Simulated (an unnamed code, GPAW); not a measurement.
**Optical spectrum of TiAg2P2 (model structure), level by level**

Settings are changed, step by step, from a base run on TiAg2P2 (model structure). The structure is a model built here, which may or may not match a known phase. It was built so: All Cu replaced by Ag and Zr replaced by Ti in the P-3m1 structure of ZrCu2P2. The cell is first relaxed with the unnamed code.

Program: GPAW 26.7.0. Level of theory: DFT, PBE, plane-wave PAW (GPAW data sets), scalar-relativistic, RPA, optical limit. Results are calculated unless marked as measured.

Most raw output is cut from this account.

## 1. Set-up

The structure is trigonal, space group P-3m1 (No. 164). Conventional cell: a = 3.855 Å, b = 3.855 Å, c = 6.246 Å, α = 90.00°, β = 90.00°, γ = 120.00°. Ag has 4 P at 2.33 to 2.42 Å nearest. Ti has 6 P at 2.73 Å nearest. P has 4 Ag at 2.33 to 2.42 Å and 3 Ti at 2.73 Å nearest. All Cu replaced by Ag and Zr replaced by Ti in the P-3m1 structure of ZrCu2P2. Farther neighbours are not listed.

## 2. Relaxation

The structure was built or cut out here, so it is relaxed before any spectrum is computed.

This step: DFT, PBE, plane-wave PAW, default files, scalar-relativistic, relaxation (unnamed code).

Contents of input.yaml:

```yaml
crystal:
  lattice:
    - [3.8547218146, 2.9e-09, 0.0]
    - [-1.9273609098, 3.3382870145, 0.0]
    - [0.0, 0.0, 6.24587046]
  atoms:
    - { symbol: Ag, position: [0.3333333333, 0.6666666667, 0.63888812] }
    - { symbol: Ag, position: [0.6666666667, 0.3333333333, 0.36111188] }
    - { symbol: Ti, position: [0.0, 0.0, 0.0] }
    - { symbol: P, position: [0.3333333333, 0.6666666667, 0.25217355] }
    - { symbol: P, position: [0.6666666667, 0.3333333333, 0.74782645] }
kpoints:
  mp_grid: { grid: [7, 7, 4] }
scf:
  occupations: { method: fermi_dirac, width: 0.05 }
hamiltonian:
  xc: pbe
output:
  forces: true
  stress: true
relax:
  f_tol: 0.02
  max_steps: 50
  cell: {}
```

Started as:

```sh
$ dft run input.yaml --threads 1 --pin off --max-ram 4096MiB --backend cpu --events-out ev --progress --plain --runs-dir out
```

Wall time 55 s (1 thread of Arm Neoverse V1, shared host); peak memory 0.4 GiB.

Step by step:

```tsv
step	energy less that of the first step (eV)	largest force component (eV/Å)	pressure (GPa)	volume (Å³)
1	0.0000	3.6120	15.90	80.37
2	-1.0171	0.9314	6.45	82.72
3	-1.2727	0.3976	1.32	86.02
4	-1.3554	0.1145	-0.02	87.28
5	-1.3611	0.0386	-0.42	87.70
6	-1.3664	0.0253	-0.07	87.50
7	-1.3669	0.0464	-0.30	87.73
8	-1.3675	0.0073	0.06	87.46
9	-1.3675	0.0018	0.00	87.51
10*	-1.3709	0.0019	0.05	87.51
11	-1.3710	0.0005	0.01	87.58
12*	-1.3710	0.0005	0.01	87.58
```

Relaxation steps marked * repeat the geometry before them on a plane-wave basis chosen anew for their cell, so energy and pressure can jump there.

Forces are held to the 12 operations that the run works with; a distortion that breaks them can't arise in this run.

```tsv
conventional cell, symmetrised	before	after	change
a (Å)	3.855	3.856	+0.0 %
b (Å)	3.855	3.856	+0.0 %
c (Å)	6.246	6.802	+8.9 %
volume (Å³/atom)	16.07	17.52	+9.0 %
```

The atoms that moved most (Å, as changes of fractional coordinates times the final cell):

```tsv
atom	dx	dy	dz	length
P5	0.000	0.000	0.399	0.399
P4	0.000	0.000	-0.399	0.399
Ag2	0.000	0.000	0.049	0.049
Ag1	0.000	0.000	-0.049	0.049
```

Final coordinates:

```xyz
5
Lattice="3.8558 0.0000 0.0000 -1.9279 3.3392 0.0000 0.0000 0.0000 6.8018" Properties=species:S:1:pos:R:3 pbc="T T T"
Ag    0.0000    2.2262    4.2969
Ag    1.9279    1.1131    2.5049
Ti    0.0000    0.0000    0.0000
P     0.0000    2.2262    1.3164
P     1.9279    1.1131    5.4854
```

The relaxation ends with a largest force component of 4.9e-4 eV/Å and a pressure of 0.01 GPa.

## 3. Ground state

The self-consistent density comes first; it also tells whether there is a gap, which decides the occupations and the need for a Drude term.

This step: DFT, PBE, plane-wave PAW (GPAW data sets), scalar-relativistic, ground state (GPAW 26.7.0).

Contents of gs.py:

```python
from ase import Atoms
from ase.dft.bandgap import bandgap
from gpaw import GPAW, PW, FermiDirac

atoms = Atoms(['Ag', 'Ag', 'Ti', 'P', 'P'],
              cell=[[3.855818179517, 0.000000002922, 0.000000000000],
                    [-1.927909092289, 3.339236494374, 0.000000000000],
                    [0.000000000000, 0.000000000000, 6.801829469900]],
              scaled_positions=[[0.333333333333, 0.666666666667, 0.631725580200],
                                [0.666666666667, 0.333333333333, 0.368274419800],
                                [0.000000000000, 0.000000000000, 1.000000000000],
                                [0.333333333333, 0.666666666667, 0.193539138800],
                                [0.666666666667, 0.333333333333, 0.806460861200]],
              pbc=[True, True, True])
atoms.calc = GPAW(mode=PW(500), xc='PBE', kpts={'size': (7, 7, 4), 'gamma': True},
                  occupations=FermiDirac(0.05), maxiter=150, txt='gs.txt')
print('energy (eV)', atoms.get_potential_energy())
print('Fermi level (eV)', atoms.calc.get_fermi_level())
print('valence electrons', atoms.calc.get_number_of_electrons())
print('gap (eV)', bandgap(atoms.calc, output=None)[0])
print('direct gap (eV)', bandgap(atoms.calc, direct=True, output=None)[0])
atoms.calc.write('gs.gpw')
```

Started as:

```sh
$ OMP_NUM_THREADS=1 python gs.py
```

Read-outs, printed or worked out from the files:

* energy: -24.29 eV
* Fermi energy: 8.099 eV
* electrons: 56

There are states at the Fermi level within the smearing, so the occupations stay smeared and the carriers get a Drude term.

## 4. Bands for the response

The response needs many more empty bands than the density does.

This step: DFT, PBE, plane-wave PAW (GPAW data sets), scalar-relativistic, bands at fixed density (GPAW 26.7.0).

Contents of nscf.py:

```python
from ase.dft.bandgap import bandgap
from gpaw import GPAW, FermiDirac

calc = GPAW('gs.gpw').fixed_density(kpts={'size': (9, 9, 5), 'gamma': True}, nbands=64, convergence={'bands': 58},
                                    occupations=FermiDirac(0.05), txt='nscf.txt')
print('gap (eV)', bandgap(calc, output=None)[0])
print('direct gap (eV)', bandgap(calc, direct=True, output=None)[0])
print('top band over the Fermi level (eV)', min(calc.get_eigenvalues(kpt=k)[57] for k in range(len(calc.get_ibz_k_points()))) - calc.get_fermi_level())
calc.write('full.gpw', mode='all')
```

Started as:

```sh
$ OMP_NUM_THREADS=1 python nscf.py
```

## 5. Dielectric function, RPA

Local fields let the induced charge screen the field inside the cell, which as a rule lowers ε, most along directions where the density is uneven.

This step: DFT, PBE, plane-wave PAW (GPAW data sets), scalar-relativistic, RPA, optical limit (GPAW 26.7.0).

Contents of df.py:

```python
from gpaw.response.df import DielectricFunction

df = DielectricFunction('full.gpw', frequencies={'type': 'nonlinear', 'domega0': 0.03, 'omega2': 8},
                        ecut=60,
                        eta=0.2,
                        nbands=58,
                        rate=0.1,
                        txt='df.txt')
for direction in ['x', 'z']:
    df.get_dielectric_function(xc='RPA', direction=direction, filename=f'df_{direction}.csv')
```

Started as:

```sh
$ OMP_NUM_THREADS=1 python df.py
```

Sum at mesh points, not converged in k. Im ε against photon energy; read off at these points:

```tsv
photon energy (eV)	E ∥ x	E ∥ z
0.50	34.1	52.1
0.62	38.1	38.6
1.00	27.8	18.0
1.50	22.5	13.3
2.00	20.7	12.6
2.50	19.2	11.2
3.00	14.2	13.9
3.50	8.97	17.1
4.00	6.72	13.2
4.50	6.43	9.35
5.00	6.06	8.16
5.50	5.61	6.38
6.00	5.68	5.21
6.50	5.86	4.07
7.00	5.57	3.98
7.50	5.56	3.61
8.00	4.49	3.27
8.50	3.41	2.96
9.00	2.59	2.36
9.50	2.37	2.08
10.00	2.15	1.98
10.50	1.92	1.91
11.00	1.65	1.71
11.50	1.58	1.63
12.00	1.53	1.61
12.50	1.34	1.61
13.00	1.20	1.32
13.50	1.12	1.18
14.00	1.03	1.05
14.50	0.922	0.944
15.00	0.798	0.941
15.50	0.754	0.832
16.00	0.709	0.823
16.50	0.676	0.744
17.00	0.621	0.649
17.50	0.538	0.615
18.00	0.516	0.599
18.50	0.507	0.560
```

The Im ε (E ∥ x) has its highest peak at 0.619 eV.

## 6. ALDA kernel

The adiabatic LDA kernel adds short-range exchange and correlation to the response; in crystals it binds no excitons.

This step: DFT, PBE, plane-wave PAW (GPAW data sets), scalar-relativistic, linear-response TDDFT with the ALDA kernel, optical limit (GPAW 26.7.0).

df.py: that of step 5 with these lines changed.

```diff
@@ -9,2 +9,2 @@
 for direction in ['x', 'z']:
-    df.get_dielectric_function(xc='RPA', direction=direction, filename=f'df_{direction}.csv')
+    df.get_dielectric_function(xc='ALDA', direction=direction, filename=f'df_{direction}.csv')
```

Started as:

```sh
$ OMP_NUM_THREADS=1 python df.py
```

The runs together, line E ∥ x. The Im ε, E ∥ x by photon energy; read off at these points:

```tsv
photon energy (eV)	base run	ALDA kernel
0.50	34.1	34.2
0.62	38.1	38.2
1.00	27.8	28.0
1.50	22.5	22.8
2.00	20.7	21.1
2.50	19.2	19.4
3.00	14.2	14.4
3.50	8.97	9.01
4.00	6.72	6.76
4.50	6.43	6.44
5.00	6.06	6.12
5.50	5.61	5.72
6.00	5.68	5.88
6.50	5.86	6.07
7.00	5.57	5.75
7.50	5.56	5.73
8.00	4.49	4.53
8.50	3.41	3.42
9.00	2.59	2.61
9.50	2.37	2.40
10.00	2.15	2.17
10.50	1.92	1.91
11.00	1.65	1.66
11.50	1.58	1.61
12.00	1.53	1.55
12.50	1.34	1.35
13.00	1.20	1.21
13.50	1.12	1.14
14.00	1.03	1.04
14.50	0.922	0.913
15.00	0.798	0.798
15.50	0.754	0.750
16.00	0.709	0.704
16.50	0.676	0.674
17.00	0.621	0.616
17.50	0.538	0.530
18.00	0.516	0.510
18.50	0.507	0.491
```

The Im ε, E ∥ x (base run) has its highest peak at 0.619 eV.

## 7. What came out

What this shows: The carriers' damping of 0.1 eV is typed, not computed; it shapes the response at the lowest energies. The curves end at 19 eV, about where the summed bands run out. In this version of GPAW the matrix elements of the optical limit are incomplete, which can lower ε − 1 by up to a tenth where first-row anions or d states rule, and shift it by more in d metals. GPAW's carrier term has the form −ωp²/(ω + i·rate)², which damps like twice the rate and fails at low energy, so the curves leave the lowest energies out. In the base run the sum runs over mesh points 0.21 Å⁻¹ apart with no interpolation, so peaks are partly noise of the mesh, and the Drude plasma energy, a sum over the Fermi surface, isn't converged.

[Machine, clock and banner lines and Python warnings are left out of the logs.]

[Logs are printed without paths, hosts, clocks, repeated set-up lines and the standing remarks that a program may print on its own settings, such as how far it seeks lower states.]

[Hosts, paths, dates, database ids (printed as entryN), source tags and the programs' standing remarks are cut or masked in the printed files.]
